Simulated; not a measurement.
# Charge state +1 of B_i (4-fold void) in MgB2C2 (Pnnm), part 2 of 3

Aim: the structure, spin and electronic states of B_i (4-fold void) in MgB2C2 (Pnnm) with charge +1. The model is a cell of 80 host atoms with 1 B put in.

Plane-wave PAW DFT, LDA; relaxation and single points of a defect supercell at fixed charge in a uniform background.

So far. Step 2 (Geometry, LDA): Among the atoms that came to bonding distance: B69–B81 1.77 Å (from 2.04); B71–B81 1.72 Å (from 2.04); C79–B81 1.63 Å (from 2.48).

**3. Single point on the relaxed structure**

Level of this step: plane-wave PAW DFT, LDA; single point of a charged defect supercell on the structure relaxed with LDA.

This run also reports how far each state near the gap is spread.

qp1.point/input.yaml reads:

```yaml
crystal:
  checkpoint: "../qp1.relax.run"
  host: checkpoint
total_charge: 1
basis:
  ecutwfc: 420
  xc_grid: 2
hamiltonian:
  xc: lda
kpoints:
  mp_grid: { grid: [1, 1, 1], shift: [0.25, 0.25, 0.25] }
scf:
  occupations: { method: fixed }
  max_iter: 80
output:
  forces: true
  eigenvalues: true
  charged_corrections:
    epsilon: [10.44, 6.47, 9.4]
    static_epsilon: [15.65, 10.18, 13.2]
    defect_position: [0.25, 0.75, 0.647256]
  eigenstates: { localisation: true }
  populations: true
  band_densities: [{ bands: [v1, v1] }, { bands: [c1, c1] }]
  write_density: true
  write_potential: true
  volumetric_format: npy
  elf: true
checkpoint:
  write: "../qp1.point.run"
  compress: false
  write_wavefunctions: false
  write_every: 100000
```

Launch:

```sh
$ dft run input.yaml --threads 4 --pin off --max-ram 6594MiB --backend cpu --events-out ev --progress --plain --runs-dir out
```

Numbers of over 12 decimals in the logs are rounded to 6 here.

Log:

```text
[...]
crystal.checkpoint: the structure is that of <dir>, a `relax` run, at its step 20: its result, under lda at a charge of 1 e; 81 atoms read, 0 with a starting moment; no density is read with it (checkpoint.read); crystal.structure_sha256 for this input is
[...]
Crystal: 81 atoms, lattice volume = 711.194 Å³
Basis set: ecut = 420 eV, 13849 PW (Γ), exchange–correlation on 120×120×150 points (8 copies of the dense FFT grid, shifted against one another)
Bands: 274, of which v1, the nominal top of the filled ones, is band 193 counted from 1 (192 counted from 0)
Symmetry: 1 space group operations
[...]
k-points: 1
[...]
SCF iter   1: F=—  HF=-43162.944056 eV  |F-HF|=—  |Δ(HF+E_count)|=         —  Δρ=9.33e-3  dr2=6.34e-1  ethr=1.77e-3  ⟨swp⟩=5.0  Hψ=926  notcnv=0  defer=75
[...]
SCF iter   8: F=-43162.718619 eV  HF=-43162.718619 eV  |F-HF|=2.67e-8  |Δ(HF+E_count)|=   7.42e-9  Δρ=2.37e-6  dr2=5.73e-8  ethr=2.59e-11  ⟨swp⟩=21.0  Hψ=2625  notcnv=0
SCF 1 converged in 8 iterations: F = -43162.718619 eV  dr2 = 5.73e-8
[...]
SCF converged after 8 iterations
Free energy (F): -43162.718619 eV
[...]
Internal energy: -43162.718619 eV  (E = F + TS)
E sigma→0 (E₀):  -43162.718619 eV
Fermi energy:    8.465709 eV
[...]
--- Forces (eV/Å), atoms counted from 1 ---
  atom   1  Mg    -0.00095879     0.00138120     0.00214651
  atom   2  Mg     0.00401658    -0.00072668     0.00053250
  [... 44 atoms left out ...]
  atom  47  B      0.01000615    -0.00740543     0.00637815
  [... 1 atom left out ...]
  atom  49  B      0.00774835     0.00437084     0.00251839
  [... 1 atom left out ...]
  atom  51  B     -0.00476590    -0.00580349     0.00027160
  [... 2 atoms left out ...]
  atom  54  C     -0.00629491    -0.00281829    -0.00012546
  [... 1 atom left out ...]
  atom  56  C     -0.00463543     0.00598600    -0.00732244
  [... 12 atoms left out ...]
  atom  69  B     -0.00069910    -0.00301483    -0.00528017
  [... 1 atom left out ...]
  atom  71  B      0.00374909     0.01012958    -0.01575691
  [... 5 atoms left out ...]
  atom  77  C     -0.00829260     0.00804715     0.00342428
  [... 1 atom left out ...]
  atom  79  C      0.00831943     0.00606666    -0.01137735
  [... 1 atom left out ...]
  atom  81  B      0.00507101    -0.01427632    -0.00191434
  max |Σ_I F_I| component: 1.17e-5 eV/Å
[...]
F Makov-Payne    = n/a  (the rows are of the electrons' constant alone; dft place-levels tells what screens the charge)
[...]
--- Band table (eV) ---
[...]
--- Löwdin populations: 81 sites ---
  site symbol       q [e]
     0     Mg      8.3028
     1     Mg      8.3045
  [... 44 atoms left out ...]
    46      B      3.0769
  [... 1 atom left out ...]
    48      B      3.1262
  [... 1 atom left out ...]
    50      B      3.0668
  [... 2 atoms left out ...]
    53      C      4.6127
  [... 1 atom left out ...]
    55      C      4.5065
  [... 12 atoms left out ...]
    68      B      3.2025
  [... 1 atom left out ...]
    70      B      3.0947
  [... 5 atoms left out ...]
    76      C      4.6470
  [... 1 atom left out ...]
    78      C      4.4378
  [... 1 atom left out ...]
    80      B      2.9231
  spilling = 0.005039 (of n_electrons = 386.000000)
--- Band densities, each state counted as filled ---
  window                                       electrons  max residual (eV)  cut levels
  bands: [v1, v1]                               2.000000             2.4e-9           0
  bands: [c1, c1]                               2.000000             2.5e-4           0
```

The job ended after 18 s (4 threads of Arm Neoverse V1, shared host; peak memory 1.3 GiB).

States next to the filling edge at the first k-point, on the run's own zero (eigenstates.tsv). The participation number counts the atoms that a state is spread over, of 81; bands count from 0.

```csv
spin,band,energy (eV),occupation,participation,largest share on,share
both,187,7.564,2.00,35.4,C36,0.08
both,188,7.618,2.00,37.4,C17,0.07
both,189,7.748,2.00,60.3,C37,0.03
both,190,7.843,2.00,56.3,C20,0.03
both,191,8.106,2.00,55.5,C20,0.03
both,192,8.466,2.00,33.4,B81,0.10
both,193,9.346,0.00,21.6,B81,0.17
both,194,9.742,0.00,48.7,B46,0.05
both,195,9.956,0.00,49.1,B29,0.05
both,196,10.004,0.00,47.4,B51,0.06
both,197,10.252,0.00,46.2,B32,0.06
```

Under LDA at one point at (¼, ¼, ¼), the highest filled state is spread over 33 of 81 atoms, and the lowest empty one, 0.88 eV above it, is spread over 22 of 81 atoms.

Valence electrons by atom (Löwdin), nearest atoms first, with the excess over far atoms of the same element, which can also hold differences between inequivalent host sites (the log counts sites from 0):

```csv
atom,distance from the centre (Å),electrons,excess
B81,0.89,2.923,-0.224
C56,1.70,4.506,-0.128
B69,1.84,3.202,0.055
B71,1.90,3.095,-0.052
C54,1.99,4.613,-0.022
B51,2.21,3.067,-0.080
C79,2.25,4.438,-0.196
B49,2.34,3.126,-0.021
```

Smooth density of the highest filled band in the ab plane at fractional z = 0.647, through the centre, with atoms of Mg and B and C within 0.45 Å of it.

Ten steps, logarithmic in the rise over the least value, from '0' (0.000 Å⁻³) to '9' (0.075 Å⁻³), each cell a mean:
```
135652110000110003535654
336764211100011003545776
636775211210012112445788
756774100211223221222577
698533431121344332110134
799625653144455443211013
688514553167555554211123
566512442158744565321123
344310110146752455421112
111111110135654233311111
100003443223454443100100
012213564312233344200111
113431565200011222100111
123442243123210001100011
112343334566542111110001
111233345678754221222001
310122223457754222222101
431122211015741112222212
653233321136874001122113
553466532235775200111102
343478653234554200011101
343368864222332100011100
234347764211110000012210
134434553101100002213431
```
Columns run along a (8.4 Å), rows up along b (8.4 Å). Atoms in or near the plane, at fractional coordinates: Mg at (0.01, 0.51), Mg at (0.51, 0.98), B at (0.31, 0.41), B at (0.82, 0.92), B at (0.18, 0.08), B at (0.69, 0.58), C at (0.00, 0.23), C at (0.50, 0.71), C at (0.50, 0.27), C at (0.03, 0.81).

Smooth density of the lowest empty band in the ab plane at fractional z = 0.647, through the centre, with atoms of Mg and B and C within 0.45 Å of it.

Ten steps, logarithmic in the rise over the least value, from '_' (0.00 Å⁻³) to '@' (0.19 Å⁻³), each cell a mean:
```
____::--==--..::--==--......________--++==--..__
__..--++****==..::------....__......::::--::..__
----==**%%%%##==..::----..____..::::--====------
++====**@@@@%%**--..----..__....::--==++++++==++
++++--++%%@@@@##==..====..__..::::----==========
::::..::++%%%%##++..==++::::--------------------
......__::++****==..==**--========----::----::::
__________::====--..--++----==++++==--::::::::..
__________..::--::....----..::==++==--::........
____________..::::..__..::::....::::............
____________..::::..__..::::::::----::__________
______..____::----::..__..::::----==--..________
______....__..------..____..::::::::::..________
______..........--::..____..........____________
______......::::....____________________________
__________....::::________________________......
..__________..........______________________....
....____________________________________________
..________..________________________________....
..____..::::::....____________________........::
..____..--==----::....______________....::::::..
____....::======--::....__________..::::::::::..
____..::::--======--::....________..--------::..
____::----..::======--..::..______..======--::..
```
Columns run along a (8.4 Å), rows up along b (8.4 Å). Atoms in or near the plane, at fractional coordinates: Mg at (0.01, 0.51), Mg at (0.51, 0.98), B at (0.31, 0.41), B at (0.82, 0.92), B at (0.18, 0.08), B at (0.69, 0.58), C at (0.00, 0.23), C at (0.50, 0.71), C at (0.50, 0.27), C at (0.03, 0.81).

ELF in the ab plane at fractional z = 0.647, through the centre, with atoms of Mg and B and C within 0.45 Å of it. It is the smooth field of the valence electrons, not physical close to the nuclei.

Ten even steps from '_' (0.03) to '@' (0.86), each cell a mean:
```
==------++**++==::__..==--==....==****==--++**++
##****++++==--::..____..----....==##**::::**%%%%
%%%%%%##++==::..__..::......____--****--::##@@@@
==**@@@@++::::....--++**==::____..--++==--##@@%%
--::##@@**::::::--**%%%%%%##==..____::----**%%%%
##**####**==----==##%%####%%##==..______..--**%%
%%%%##**==--::::--**%%++==##%%##==::..____..--**
++**++--....____..==####++%%@@%%++==--::____..--
..::::..__________::**%%%%@@@@##----++==::______
..__________________--**%%%%%%++..--****--____::
==::__..::------::....::==****++--==####==__::==
--==....==++**++==--::....::======**##**--....==
====....++##**==--++==::......::==++++==::..__::
..::__..++##++::..++##**==::......::::....______
..______--**++..::##@@%%%%**--..__________..----
##++::__..--==--++@@@@%%%%%%**--________::==####
%%##++::____::--**@@@@**++####++..____..--##%%%%
++####++::____..++##%%++--**%%**::____..==##%%**
--**%%##==..____::++######%%%%**::____..==##%%**
##%%@@%%**--::____::**##%%%%##==..______::**%%%%
%%@@@@##----==--..__..==++++==::________..--**%%
**####==..--**++::______......____..........::==
::--==----++##**--__..--::____....::----::..__..
....::--++####**--__::====--__..--++**++==--::..
```
Columns run along a (8.4 Å), rows up along b (8.4 Å). Atoms in or near the plane, at fractional coordinates: Mg at (0.01, 0.51), Mg at (0.51, 0.98), B at (0.31, 0.41), B at (0.82, 0.92), B at (0.18, 0.08), B at (0.69, 0.58), C at (0.00, 0.23), C at (0.50, 0.71), C at (0.50, 0.27), C at (0.03, 0.81).

**4. A variation**

The first relaxation is repeated from another random start, with a change in its input.

qp1.try0/input.yaml reads:

```yaml
crystal:
  lattice:
    - [4.58395364, 7.06414118, 0.0]
    - [-4.58395364, 7.06414118, 0.0]
    - [0.0, 0.0, 2.74535537]
  atoms:
    - { symbol: Mg, position: [0.0, 0.5, 0.5] }
    - { symbol: Mg, position: [0.5, 0.0, 0.5] }
    - { symbol: Mg, position: [0.0, 0.0, 0.0] }
    - { symbol: Mg, position: [0.5, 0.5, 0.0] }
    - { symbol: B, position: [0.30708737, 0.42206067, 0.5] }
    - { symbol: B, position: [0.80708737, 0.92206067, 0.5] }
    - { symbol: B, position: [0.19291263, 0.07793933, 0.5] }
    - { symbol: B, position: [0.69291263, 0.57793933, 0.5] }
    - { symbol: B, position: [0.42206067, 0.80708737, 0.0] }
    - { symbol: B, position: [0.92206067, 0.30708737, 0.0] }
    - { symbol: B, position: [0.07793933, 0.69291263, 0.0] }
    - { symbol: B, position: [0.57793933, 0.19291263, 0.0] }
    - { symbol: C, position: [0.00200226, 0.21848368, 0.5] }
    - { symbol: C, position: [0.50200226, 0.71848368, 0.5] }
    - { symbol: C, position: [0.49799774, 0.28151632, 0.5] }
    - { symbol: C, position: [0.99799774, 0.78151632, 0.5] }
    - { symbol: C, position: [0.21848368, 0.50200226, 0.0] }
    - { symbol: C, position: [0.71848368, 0.00200226, 0.0] }
    - { symbol: C, position: [0.28151632, 0.99799774, 0.0] }
    - { symbol: C, position: [0.78151632, 0.49799774, 0.0] }
  supercell: [1, 1, 4]
  defects: [{ interstitial: { symbol: B, position: [0.25, 0.75, 0.647256] } }]
total_charge: 1
basis:
  ecutwfc: 420
  xc_grid: 2
hamiltonian:
  xc: lda
kpoints:
  mp_grid: { grid: [1, 1, 1], shift: [0.25, 0.25, 0.25] }
scf:
  occupations: { method: fermi_dirac, width: 0.3 }
  max_iter: 80
output:
  forces: true
  charged_corrections:
    epsilon: [10.44, 6.47, 9.4]
    static_epsilon: [15.65, 10.18, 13.2]
    defect_position: [0.25, 0.75, 0.647256]
relax:
  f_tol: 0.02
  max_steps: 40
  random_displacement: { amplitude: 0.08, seed: 6205 }
```

Log:

```text
[...]
band count auto-derived: 292 (N_el = 386.0; filled up to band 193; 274 by the electrons, moments and atoms)
[...]
Crystal: 81 atoms, lattice volume = 711.194 Å³
Basis set: ecut = 420 eV, 13849 PW (Γ), exchange–correlation on 120×120×150 points (8 copies of the dense FFT grid, shifted against one another)
Bands: 292, of which v1, the nominal top of the filled ones, is band 193 counted from 1 (192 counted from 0)
Symmetry: 1 space group operations
k-points: 1
[...]
SCF iter   1: F=—  HF=-43155.819919 eV  |F-HF|=—  |Δ(HF+E_count)|=         —  Δρ=8.36e-3  dr2=5.30e-1  ethr=1.77e-3  ⟨swp⟩=7.0  Hψ=1346  notcnv=0  defer=3
[...]
SCF iter   7: F=-43155.639931 eV  HF=-43155.639934 eV  |F-HF|=3.05e-6  |Δ(HF+E_count)|=   8.46e-6  Δρ=1.37e-5  dr2=4.26e-6  ethr=2.59e-9  ⟨swp⟩=4.0  Hψ=708  notcnv=0
SCF 1 converged in 7 iterations: F = -43155.639931 eV  dr2 = 4.26e-6
[...]
relax step   1: F+E_penalty+E_count = -43155.63993083 eV  Δ(F+E_penalty+E_count) = +0.000e0 eV  max|allowed force component| = 5.378e0 eV/Å  Δτ_max = 0.0000 Å  (7 SCF iters, dr2 threshold 1.00e-5 eV, accepted)
[...]
relax step   2: F+E_penalty+E_count = -43160.31161774 eV  Δ(F+E_penalty+E_count) = -4.672e0 eV  max|allowed force component| = 2.302e0 eV/Å  Δτ_max = 0.1166 Å  (7 SCF iters, dr2 threshold 1.00e-4 eV, accepted)
[...]
atom  54  C     -0.00340607     0.00543818     0.00026809
  [... 1 atom left out ...]
  atom  56  C      0.00339946    -0.00682990    -0.00365229
  [... 7 atoms left out ...]
  atom  64  Mg    -0.00570456     0.00258974    -0.00255637
  [... 4 atoms left out ...]
  atom  69  B     -0.00011378    -0.00151926    -0.00399908
  [... 1 atom left out ...]
  atom  71  B     -0.00485441     0.00617433    -0.00659371
  [... 5 atoms left out ...]
  atom  77  C     -0.00148193     0.00047394    -0.01224797
  [... 1 atom left out ...]
  atom  79  C      0.00580317     0.00042952    -0.00202612
  [... 1 atom left out ...]
  atom  81  B      0.00277517     0.00040761     0.00989403
  max |Σ_I F_I| component: 8.90e-6 eV/Å
[...]
--- Band table (eV) ---
[...]
--- Relaxed structure (9 steps of the walk, 8 accepted, 0 SCFs on fresh bases) ---
  F+E_penalty+E_count = -43162.87260266 eV   max|allowed force component| = 1.225e-2 eV/Å
  atoms:
    - { symbol: Mg, position: [-0.001150, 0.503534, 0.124152] }
    - { symbol: Mg, position: [0.503339, -0.003106, 0.124038] }
    [... 46 atoms left out ...]
    - { symbol: B, position: [0.402830, 0.814934, 0.494015] }
    [... 1 atom left out ...]
    - { symbol: B, position: [0.099480, 0.686433, 0.494041] }
    [... 2 atoms left out ...]
    - { symbol: C, position: [0.452831, 0.714101, 0.621445] }
    [... 1 atom left out ...]
    - { symbol: C, position: [1.049257, 0.788106, 0.621310] }
    [... 7 atoms left out ...]
    - { symbol: Mg, position: [0.504889, 0.484030, 0.753658] }
    [... 4 atoms left out ...]
    - { symbol: B, position: [0.387481, 0.810861, 0.756564] }
    [... 1 atom left out ...]
    - { symbol: B, position: [0.116120, 0.689598, 0.756446] }
    [... 5 atoms left out ...]
    - { symbol: C, position: [0.224658, 0.483898, 0.749934] }
    [... 1 atom left out ...]
    - { symbol: C, position: [0.276707, 1.015700, 0.749543] }
    [... 1 atom left out ...]
    - { symbol: B, position: [0.249769, 0.753429, 0.663283] }
[key lines of the parts left out:]
SCF converged after 6 iterations
Free energy (F): -43162.872603 eV
Fermi energy:    8.974045 eV
```

Wall time 1.8 min (4 threads); peak memory 1.3 GiB; 6.7 min of CPU time.

The run converged with other settings, drawn as a test and not checked for convergence; the results below rest on the first set.

What was changed: wide smearing.

Its energy stands 0.154 eV below that of the sound run, in free energy, which holds the smearing's entropy term.

(Part 2 of 3 ends here.)

[Logs are printed without paths, hosts, clocks, repeated set-up lines and the standing remarks that a program may print on its own settings, such as how far it seeks lower states.]

[Hosts, paths, dates, database ids (printed as entryN), source tags and the programs' standing remarks are cut or masked in the printed files.]

[A defect's name tells the site on which it was built; relaxed atoms can leave that site.]

[For some hosts the program warned that the k-mesh of the response run may be too coarse for force constants and the static dielectric constant; such warnings are not shown here.]
